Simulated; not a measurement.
# Te2Mo (layers cut from the bulk crystal): band gap by G0W0 on PBEsol, part 2 of 2

How far does one-shot GW move the PBEsol gap of Te2Mo (layers cut from the bulk crystal)?

PBEsol, then G0W0 on it, plane waves, PAW. Known limits of the many-body steps: finite bands, screening cutoff and k mesh; no spin-orbit coupling in G0W0.

So far. Step 2 (Relaxing the structure): The program's warnings for this run: band table not solved further. Step 3 (Bands along the symmetry lines): Over mesh and path the gap is 0.738 eV, from k = Γ to k = (0.222, 0.222, 0.000). The least direct gap found is 1.260 eV, at k = (0.333, 0.333, 0.000). On the 6×6×1 mesh alone the same run gives 0.754 eV, so that mesh misses an edge of PBEsol: 0.754 − 0.738 = +0.016 eV.

In doubt: masses and optical values from hybrid runs of this build are listed as unsure (in some of the runs), which bears on the screening that GW takes from such a start.

## 4. G0W0 on the 9×9×1 mesh

G0W0 replaces the xc potential by a self-energy built once from the orbitals of the start. Levels are corrected in the window of bands that the input names, at points of the mesh.

This step: G0W0 on PBEsol, plane waves, PAW.

input.yaml reads:

```yaml
crystal:
  lattice:
    - [3.4389077306, 0.0, 0.0]
    - [-1.7194538653, 2.978181456, 0.0]
    - [0.0, 0.0, 43.8]
  atoms:
    - { symbol: Te, position: [0.3333333333, 0.6666666667, 0.3824180727] }
    - { symbol: Mo, position: [0.6666666667, 0.3333333333, 0.4238418147] }
    - { symbol: Te, position: [0.3333333333, 0.6666666667, 0.4653490213] }
    - { symbol: Te, position: [0.6666666667, 0.3333333333, 0.5346509787] }
    - { symbol: Mo, position: [0.3333333333, 0.6666666667, 0.5761581853] }
    - { symbol: Te, position: [0.6666666667, 0.3333333333, 0.6175819273] }
  periodic: [true, true, false]
kpoints:
  mp_grid: { grid: [9, 9, 1] }
hamiltonian:
  xc: pbesol
scf:
  occupations: { method: fixed }
  convergence: { dr2_threshold: 1.0e-10 }
gw:
  n_empty_bands: 1018
  ecut_chi: 100.0
  qp_bands: [v2, c2]
  qp_kpoints: band_edges
  screening: { model: contour_deformation }
```

Launch:

```bash
> dft run input.yaml --threads 32 --pin off --max-ram 129024MiB --backend cuda --events-out ev --progress --plain --runs-dir out --devices 1 --max-vram 157GiB  # rebuilt from the run's record
```

Numbers of over 12 decimals in the logs are rounded to 6 here.

The log of the run:

```text
GPUs: using 1 of 1 available (devices: 1).
[...]
Crystal: 6 atoms, lattice volume = 448.586 Å³
Basis set: ecut = 420 eV, 8715 PW (Γ)
Bands: 56, of which v1, the nominal top of the filled ones, is band 46 counted from 1 (45 counted from 0)
Symmetry: 12 space group operations
[...]
k-points: 12 of 81
[...]
SCF iter   1: F=—  HF=-37402.563673 eV  |F-HF|=—  |Δ(HF+E_count)|=         —  Δρ=3.46e-3  dr2=1.17e-1  ethr=1.77e-3  ⟨swp⟩=7.7  Hψ=3070  notcnv=0  defer=88
[...]
SCF iter   6: F=—  HF=-37402.562151 eV  |F-HF|=—  |Δ(HF+E_count)|=   5.39e-7  Δρ=5.75e-5  dr2=1.87e-5  ethr=2.91e-7  ⟨swp⟩=3.4  Hψ=1114  notcnv=0  defer=92
[...]
SCF iter  11: F=—  HF=-37402.562163 eV  |F-HF|=—  |Δ(HF+E_count)|=   1.49e-9  Δρ=1.65e-7  dr2=6.47e-10  ethr=6.47e-12  ⟨swp⟩=3.4  Hψ=1386  notcnv=0  defer=82
[...]
SCF iter  13: F=-37402.562163 eV  HF=-37402.562163 eV  |F-HF|=1.82e-10  |Δ(HF+E_count)|=  2.55e-10  Δρ=2.65e-8  dr2=5.33e-12  ethr=1.00e-12  ⟨swp⟩=2.4  Hψ=1931  notcnv=0
SCF 1 converged in 13 iterations: F = -37402.562163 eV  dr2 = 5.33e-12
[...]
NSCF: frozen V_eff on 12 k-points
the band table was solved once the SCF had ended and its energy, with any forces and stress, was formed, with the checks that follow a solve (3613 applications of the Hamiltonian). They found nothing against the state; the energy, forces and stress were not computed again (output.eigenvalues in the input reference)
[...]
G₀W₀ screening: q 1/12
[... further progress lines ...]
[...]
SCF converged after 13 iterations
Free energy (F): -37402.562163 eV
[...]
Internal energy: -37402.562163 eV  (E = F + TS)
E sigma→0 (E₀):  -37402.562163 eV
Fermi energy:    -4.584793 eV
[...]
--- Band table (eV; the first three rows and the last of 12) ---
[... rows of the band table ...]
  ° read free of the cell's end (the report's vacuum.weakly_bound_levels)
--- G₀W₀: contour deformation, 7 samples at zero and on the imaginary axis and 2 off it, 81 q-points, 1018 empty bands' worth ---
  eigenvalues of the whole cell's RPA ε∞ on this k-mesh (on a slab, of 1 + 4πα/V) = 1.2815, 6.8654, 6.8654; static W/v taken at q = 0 is 0.302517
  bands read: the sum over 1064 bands ends inside a degenerate multiplet in 2 slots, whose members it reads at an even weight; the widest, k=0: bands 1064 to 1065 (counted from 1) at 1/2 each
  gw.qp_kpoints: band_edges: 10 of 12 stored k-points solved, in 1 pass; an edge of the gap read off the rows below is read off those points alone
    valence top: of the k-points left out ik 5 came nearest to being solved in a further pass, in band 46 (counted from 1, as in the quasiparticle table): it holds the edge there only if its correction is more favourable than any solved in that band by at least 0.396 eV; those differ by 0.287 eV
    conduction bottom: of the k-points left out ik 2 came nearest to being solved in a further pass, in band 47 (counted from 1, as in the quasiparticle table): it holds the edge there only if its correction is more favourable than any solved in that band by at least 0.469 eV; those differ by 0.248 eV
    ik  band        ε_KS         Σx   Σc(E_QP)       V_xc       Z   E_QP_lin       E_QP  E_QP is
     0    45     -5.6320   -19.9492     0.8040   -19.2446  0.7166    -5.5328    -5.5326  root
     0    46     -4.5848   -18.0479     0.2835   -17.7197  0.7322    -4.6296    -4.6295  root
     0    47     -1.6035   -12.7162    -4.0447   -17.0658  0.7171    -1.2950    -1.2986  root
     0    48     -1.6035   -12.7162    -4.0447   -17.0658  0.7171    -1.2950    -1.2986  root
     1    45     -5.5913   -18.0124     0.9105   -17.0219  0.7206    -5.6714    -5.6712  root
     1    46     -4.7114   -17.7306     0.4318   -17.1990  0.7377    -4.8114    -4.8112  root
     1    47     -2.2112   -12.9965    -3.9898   -17.3615  0.7220    -1.8314    -1.8361  root
     1    48     -2.1403   -12.6463    -4.0076   -17.0139  0.7156    -1.7754    -1.7803  root
     3    45     -5.4447   -17.9780     0.9502   -16.9193  0.7222    -5.5536    -5.5532  root
     3    46     -5.3049   -18.2686     0.8187   -17.3843  0.7216    -5.3706    -5.3705  root
     3    47     -3.4858   -13.9690    -3.9200   -18.3444  0.7123    -3.0236    -3.0304  root
     3    48     -3.1622   -13.7414    -4.0687   -18.2540  0.7078    -2.7104    -2.7184  root
     4    45     -5.1741   -16.7539     0.8482   -15.6702  0.7408    -5.4110    -5.4096  root
     4    46     -4.9128   -17.1044     0.6898   -16.2233  0.7417    -5.1050    -5.1041  root
     4    47     -3.2468   -16.0280    -4.0810   -20.6622  0.6937    -2.6815    -2.6936  root
     4    48     -3.1850   -14.4550    -4.2858   -19.2381  0.6987    -2.6771    -2.6877  root
     6    45     -5.4879   -18.7730     0.9033   -17.8846  0.7058    -5.4730    -5.4730  root
     6    46     -5.3523   -18.8464     0.8127   -18.0474  0.7106    -5.3386    -5.3386  root
     6    47     -3.7623   -13.4015    -3.4664   -17.2590  0.7260    -3.3672    -3.3712  root
     6    48     -3.3140   -13.3540    -3.7459   -17.5103  0.7193    -2.8982    -2.9037  root
     7    45     -5.2817   -17.6206     0.7106   -16.8499  0.7181    -5.3420    -5.3418  root
     7    46     -5.1170   -17.8194     0.6505   -17.1064  0.7222    -5.1796    -5.1795  root
     7    47     -3.6194   -14.2128    -3.7203   -18.3920  0.7144    -3.1544    -3.1605  root
     7    48     -3.1925   -14.3279    -3.9197   -18.7012  0.7067    -2.7310    -2.7390  root
     8    45     -5.2074   -16.8248     0.6388   -16.0767  0.7242    -5.3169    -5.3166  root
     8    46     -4.9723   -17.3655     0.5127   -16.7770  0.7259    -5.0482    -5.0480  root
     8    47     -3.2781   -15.6321    -4.1176   -20.2840  0.6956    -2.7325    -2.7439  root
     8    48     -3.1751   -15.5886    -4.2315   -20.3486  0.6921    -2.6348    -2.6465  root
     9    45     -5.3541   -18.2479     0.6831   -17.5936  0.7063    -5.3255    -5.3254  root
     9    46     -5.1921   -18.3894     0.6129   -17.7984  0.7107    -5.1701    -5.1701  root
     9    47     -3.8477   -13.7776    -3.4486   -17.6411  0.7233    -3.4284    -3.4328  root
     9    48     -3.2636   -13.5305    -3.7626   -17.7081  0.7161    -2.8426    -2.8486  root
    10    45     -5.2069   -17.5893     0.4701   -17.1425  0.7099    -5.1837    -5.1836  root
    10    46     -4.9959   -18.0249     0.3270   -17.7490  0.7110    -4.9449    -4.9448  root
    10    47     -3.4932   -14.7355    -3.8606   -19.0741  0.7083    -3.0078    -3.0152  root
    10    48     -3.2572   -15.3255    -4.1580   -19.9914  0.6964    -2.7388    -2.7494  root
    11    45     -5.0422   -17.6747     0.2872   -17.4469  0.7093    -4.9828    -4.9827  root
    11    46     -4.8128   -18.1864     0.1210   -18.1610  0.7089    -4.7173    -4.7170  root
    11    47     -3.5508   -15.3821    -3.9577   -19.8546  0.7020    -3.0276    -3.0361  root
    11    48     -3.5508   -15.3821    -3.9577   -19.8546  0.7020    -3.0276    -3.0361  root
```

Elapsed: 56 s, on 1 × NVIDIA GB200 with 32 threads of Arm Neoverse V2, shared host; peak memory 5.6 GiB.

This step gave:

| Property | Result |
| --- | --- |
| bands summed | 1064 |
| plane waves in the screening matrix | 1013 |
| q-points in the mesh | 81 |
| G0W0 gap over the corrected points | 1.197 eV |
| k of the valence top | 0, 0, 0 |
| k of the conduction bottom | 0.2222, 0.2222, 0 |
| starting gap on the mesh | 0.7370 eV |
| Z at the valence top | 0.7322 |
| Z at the conduction bottom | 0.7233 |
| least direct G0W0 gap over the corrected points | 1.681 eV |

Over 10 of 12 irreducible mesh points the G0W0 gap is 1.197 eV, from k = Γ to k = (0.222, 0.222, 0.000). The PBEsol gap of this run on the mesh is 0.737 eV. The two states that bound the G0W0 gap lie that far apart at the start, so the correction of the gap is 1.197 − 0.737 = +0.460 eV. The start of this run differs from the step before in mesh (6×6×1 and 9×9×1).

Labels follow the order of the start: v1 is the top filled band, c1 the lowest empty one; levels that stay degenerate share a row, the window can cut a multiplet, doubted levels are not marked in this list, bands outside the window were not corrected, and the list may be a part of the corrected levels. The levels before and after the correction (eV, zero at the valence-band top of each column):

|  | conduction bottom | valence top |
| --- | --- | --- |
| Kohn-Sham | 0.74 | 0.00 |
| G0W0 | 1.20 | 0.00 |

|  | level | occupation | energy (eV) |
| --- | --- | --- | --- |
| Kohn-Sham | Γ v2 | 2 | -1.047 |
| Kohn-Sham | Γ v1 | 2 | 0.000 |
| Kohn-Sham | Γ c1-c2 | 0 | 2.981 |
| Kohn-Sham | (0.222 0.222 0) v2 | 2 | -0.769 |
| Kohn-Sham | (0.222 0.222 0) v1 | 2 | -0.607 |
| Kohn-Sham | (0.222 0.222 0) c1 | 0 | 0.737 |
| Kohn-Sham | (0.222 0.222 0) c2 | 0 | 1.321 |
| G0W0 | Γ v2 | 2 | -0.903 |
| G0W0 | Γ v1 | 2 | 0.000 |
| G0W0 | Γ c1-c2 | 0 | 3.331 |
| G0W0 | (0.222 0.222 0) v2 | 2 | -0.696 |
| G0W0 | (0.222 0.222 0) v1 | 2 | -0.541 |
| G0W0 | (0.222 0.222 0) c1 | 0 | 1.197 |
| G0W0 | (0.222 0.222 0) c2 | 0 | 1.781 |

The parts of the quasiparticle energy for the two states that bound the G0W0 gap, in eV on the run's own scale (QP = start + Σx + Σc − Vxc, with Σc at the quasiparticle energy):

| edge | k | band | start | Σx | Σc | Vxc | Z | QP |
| --- | --- | --- | --- | --- | --- | --- | --- | --- |
| valence top | Γ | 46 | −4.585 | −18.048 | 0.283 | −17.720 | 0.732 | −4.630 |
| conduction bottom | (0.222, 0.222, 0.000) | 47 | −3.848 | −13.778 | −3.449 | −17.641 | 0.723 | −3.433 |

## 5. Spin-orbit coupling in PBEsol

This run has two-component orbitals with spin-orbit coupling.

This step: DFT, PBEsol with spin-orbit coupling, plane waves, PAW.

input.yaml, the sections that differ from step 4:

```yaml
kpoints:
  mp_grid: { grid: [6, 6, 1] }
  band_path:
    path:
      - [0.0, 0.0, 0.0]
      - [0.5, 0.0, 0.0]
      - [0.3333333333, 0.3333333333, 0.0]
      - [0.2222222222, 0.2222222222, 0.0]
    npoints: 1
scf:
  occupations: { method: fermi_dirac, width: 0.02 }
  n_extra_bands: 12
magnetization:
  noncollinear: true
  spin_orbit: true
output:
  eigenvalues: true
  forces: true
  stress: true
# crystal, hamiltonian: as in step 4
# gw: removed
```

The log of the run:

```text
[...]
GPUs: using 1 of 1 available (devices: 1).
[...]
non-collinear run that drives no moment, with spin-orbit: no starting moment large enough to seed its density (crystal.atoms[].spin), no starting occupations that ask for one, no magnetisation constraint and no magnetic field, so the semilocal B_xc is pinned to zero
[...]
GPU FFT provider: cuFFT
GPU libraries: cuBLAS 13.8.1, cuFFT 12.4.0, cuSOLVER 12.3.2
[...]
Crystal: 6 atoms, lattice volume = 448.586 Å³
Basis set: ecut = 420 eV, 8715 PW (Γ), exchange–correlation on 48×48×600 points (8 copies of the dense FFT grid, shifted against one another)
Bands: 104, of which v1, the nominal top of the filled ones, is band 92 counted from 1 (91 counted from 0)
Symmetry: 12 space group operations + 12 with time reversal
[...]
k-points: 7 of 36
Projection manifold: j_resolved (fully-relativistic pseudo-atomic orbitals)
[...]
GPU buffer pool allocated for 172800 grid points (all kernels)
[...]
SCF iter   1: F=—  HF=-37416.876674 eV  |F-HF|=—  |Δ(HF+E_count)|=         —  Δρ=2.80e-2  dr2=4.66e0  dr2_m=0.00e0 (ungated)  ethr=3.10e-3  |M|=0.00e0 ∫|m|=0.00e0 μB  |m|>n=0.0e0 m-floor=0.0e0 τ_xc=0.0e0  β_m=0.30  ⟨swp⟩=11.7  Hψ=2459  notcnv=0
[...]
spin=Noncollinear: Resta preconditioning applied to the charge; magnetization (m_x, m_y, m_z) channels mix plain (no charge-response kernel on spin).
SCF iter   2: F=—  HF=-37415.901580 eV  |F-HF|=—  |Δ(HF+E_count)|=   9.75e-1  Δρ=1.36e-2  dr2=1.70e0  dr2_m=0.00e0 (ungated)  ethr=3.10e-3  |M|=0.00e0 ∫|m|=0.00e0 μB  |m|>n=0.0e0 m-floor=0.0e0 τ_xc=0.0e0  β_m=0.39  ⟨swp⟩=3.0  Hψ=639  notcnv=0  defer=36
[...]
SCF iter  12: F=-37415.448899 eV  HF=-37415.448899 eV  |F-HF|=2.52e-8  |Δ(HF+E_count)|=   6.92e-9  Δρ=1.44e-6  dr2=3.12e-8  dr2_m=0.00e0 (ungated)  ethr=1.09e-10  |M|=0.00e0 ∫|m|=0.00e0 μB  |m|>n=0.0e0 m-floor=0.0e0 τ_xc=0.0e0  ⟨swp⟩=3.1  Hψ=1241  notcnv=0
SCF 1 converged in 12 iterations: F = -37415.448899 eV  dr2 = 3.12e-8
[...]
SCF converged after 12 iterations
Magnetization: |M| = 0.0000 μB,  M = (+0.0000, +0.0000, +0.0000) μB
Absolute magnetization: 0.0000 μB (∫|m|)
  site 0: m = (+0.0000, +0.0000, +0.0000) μB, |m| = 0.0000 μB  (R = 1.11 Å)
  site 1: m = (+0.0000, +0.0000, +0.0000) μB, |m| = 0.0000 μB  (R = 1.11 Å)
  site 2: m = (+0.0000, +0.0000, +0.0000) μB, |m| = 0.0000 μB  (R = 1.11 Å)
  site 3: m = (+0.0000, +0.0000, +0.0000) μB, |m| = 0.0000 μB  (R = 1.11 Å)
  site 4: m = (+0.0000, +0.0000, +0.0000) μB, |m| = 0.0000 μB  (R = 1.11 Å)
  site 5: m = (+0.0000, +0.0000, +0.0000) μB, |m| = 0.0000 μB  (R = 1.11 Å)
Free energy (F): -37415.448899 eV
[...]
Internal energy: -37415.448899 eV  (E = F + TS)
E sigma→0 (E₀):  -37415.448899 eV
Fermi energy:    -4.207531 eV
[...]
--- Forces (eV/Å), atoms counted from 1 ---
  atom   1  Te     0.00000000    -0.00000000    -0.12960201
  atom   2  Mo    -0.00000000     0.00000000    -0.08587410
  atom   3  Te     0.00000000    -0.00000000    -0.02803930
  atom   4  Te    -0.00000000     0.00000000     0.02803930
  atom   5  Mo    -0.00000000    -0.00000000     0.08587410
  atom   6  Te    -0.00000000     0.00000000     0.12960201
  max |Σ_I F_I| component: 2.78e-17 eV/Å
--- 2D stress c σ (N/m, compression-positive) ---
        4.596768       0.000000       0.000000
        0.000000       4.596768       0.000000
        0.000000       0.000000       0.000000
  P = ½ c Tr σ = 4.5968 N/m
--- Band table (eV; the first three rows and the last of 7) ---
[... rows of the band table ...]
  ° read free of the cell's end (the report's vacuum.weakly_bound_levels)
```

It took 2 s on 1 × NVIDIA GB200 with 32 threads; peak memory 1.4 GiB; 7.8 s of CPU time.

This step gave:

```
gap                             : 0.7431 eV
valence top at                  : Γ
conduction bottom at            : k = (0.222, 0.222, 0.000)
least direct gap                : 1.190 eV
cell height                     : 43.8 Å
thickness between outer atoms   : 10.30 Å
ionisation potential (top face) : 4.571 eV
electron affinity (top face)    : 3.827 eV
```

Over mesh and listed points the gap is 0.743 eV, from k = Γ to k = (0.222, 0.222, 0.000). The least direct gap found is 1.190 eV, at k = (0.333, 0.333, 0.000). On the 6×6×1 mesh alone the same run gives 0.762 eV, so that mesh misses an edge of PBEsol+SOC: 0.762 − 0.743 = +0.019 eV. PBEsol+SOC against PBEsol: 0.743 − 0.738 = +0.005 eV, with the same mesh, set of files (read in its fully relativistic form for the spin-orbit run) and cutoff, and both edges at the same k points. The spin-orbit run sees mesh and listed points alone, so its gap is an upper bound: the coupling can move an edge off these points, and the change over the zone, its sign included where it is small, is not known.

## 6. The runs together

Each gap is the least one over the points named; times are wall times on shared hosts, not benchmarks. A G0W0 time includes the run's own self-consistent start. Runs with listed points see these and the mesh alone, so an edge that moves elsewhere is missed. Rows marked * are further runs, not shown as steps, whose inputs differ from the G0W0 step on the same start in the columns given; solver thresholds can differ too.

| level | mesh | files, cutoff | bands summed, screening | points | gap (eV) | valence top | conduction bottom | least direct gap (eV) | time |
| --- | --- | --- | --- | --- | --- | --- | --- | --- | --- |
| PBEsol | 6×6×1 | soft_2 PAW, 420 eV | - | mesh and path | 0.738 | Γ | (0.222, 0.222, 0.000) | 1.260 | 1.7 s |
| PBEsol+SOC | 6×6×1 | soft_2 PAW, 420 eV | - | mesh and listed points | 0.743 | Γ | (0.222, 0.222, 0.000) | 1.190 | 2 s |
| G0W0@PBEsol* | 9×9×1 | soft_2 PAW, 420 eV | 461, 55 eV | 10 of 12 irreducible mesh points | 1.118 | Γ | (0.222, 0.222, 0.000) | 1.684 | 19 s |
| G0W0@PBEsol | 9×9×1 | soft_2 PAW, 420 eV | 1064, 100 eV | 10 of 12 irreducible mesh points | 1.197 | Γ | (0.222, 0.222, 0.000) | 1.681 | 56 s |

## 7. What came out

| Property | Result |
| --- | --- |
| PBEsol gap over mesh and path | 0.738 eV, from k = Γ to k = (0.222, 0.222, 0.000) |
| G0W0@PBEsol gap over 10 of 12 irreducible mesh points | 1.197 eV, from k = Γ to k = (0.222, 0.222, 0.000) |
| PBEsol+SOC gap over mesh and listed points | 0.743 eV |
| GW settings | 9×9×1 mesh, 1018 empty bands, screening to 100 eV |
| known limits | finite bands, screening cutoff and k mesh; no spin-orbit coupling in G0W0 |

What this shows: Over 10 of 12 irreducible mesh points the G0W0 gap is 1.197 eV, from k = Γ to k = (0.222, 0.222, 0.000). The PBEsol gap of this run on the mesh is 0.737 eV. The two states that bound the G0W0 gap lie that far apart at the start, so the correction of the gap is 1.197 − 0.737 = +0.460 eV. The valence state moves by −4.630 − (−4.585) = −0.045 eV and the conduction state by −3.433 − (−3.848) = +0.415 eV, on the run's own scale; with 461 bands the edge states move by +0.276 and +0.657 eV, so the split between the edges depends on the bands and cutoff. Both edges that PBEsol shows over mesh and path lie at k points of the 9×9×1 mesh. Levels at other points were not corrected, so a lower G0W0 gap elsewhere in the zone is not ruled out. From 461 bands and 55 eV to 1064 bands and 100 eV the gap moves by 1.197 − 1.118 = +0.079 eV; bands and screening cutoff rise together, so their parts are not told apart. Two runs can't test a law of convergence, so the limit is not known. G0W0 on other starts in this series, not shown as steps and not all at these settings: 1.296 eV on HSE06 (9×9×1, soft_2 PAW, 519 bands, 60 eV). PBEsol+SOC against PBEsol: 0.743 − 0.738 = +0.005 eV, with the same mesh, set of files (read in its fully relativistic form for the spin-orbit run) and cutoff, and both edges at the same k points. The spin-orbit run sees mesh and listed points alone, so its gap is an upper bound: the coupling can move an edge off these points, and the change over the zone, its sign included where it is small, is not known. What spin-orbit coupling does to the G0W0 levels was not computed, so no sum with the G0W0 gap is formed. The G0W0 runs are scalar-relativistic. No pair of G0W0 runs that differ in the mesh alone is shown (9×9×1 is a supercell whose nearest images lie 31 Å apart), so the error from the mesh is not known here. G0W0 is shown with one set of atomic data (soft_2 PAW), so the error from the files is not known here.

[Paths, hosts, dates, memory and timing lines, banners, echoed tables and standing remarks are left out of the program output.]

[Logs are printed without paths, hosts, clocks, repeated set-up lines and the standing remarks that a program may print on its own settings, such as how far it seeks lower states.]

[Runs of the session that timed out or met a known fault of the program may be left out.]

[Cells called generated may have been cut or substituted from an entry of the Crystallography Open Database or the Materials Project.]

[Hosts, paths, dates, database ids (printed as entryN), source tags and the programs' standing remarks are cut or masked in the printed files.]
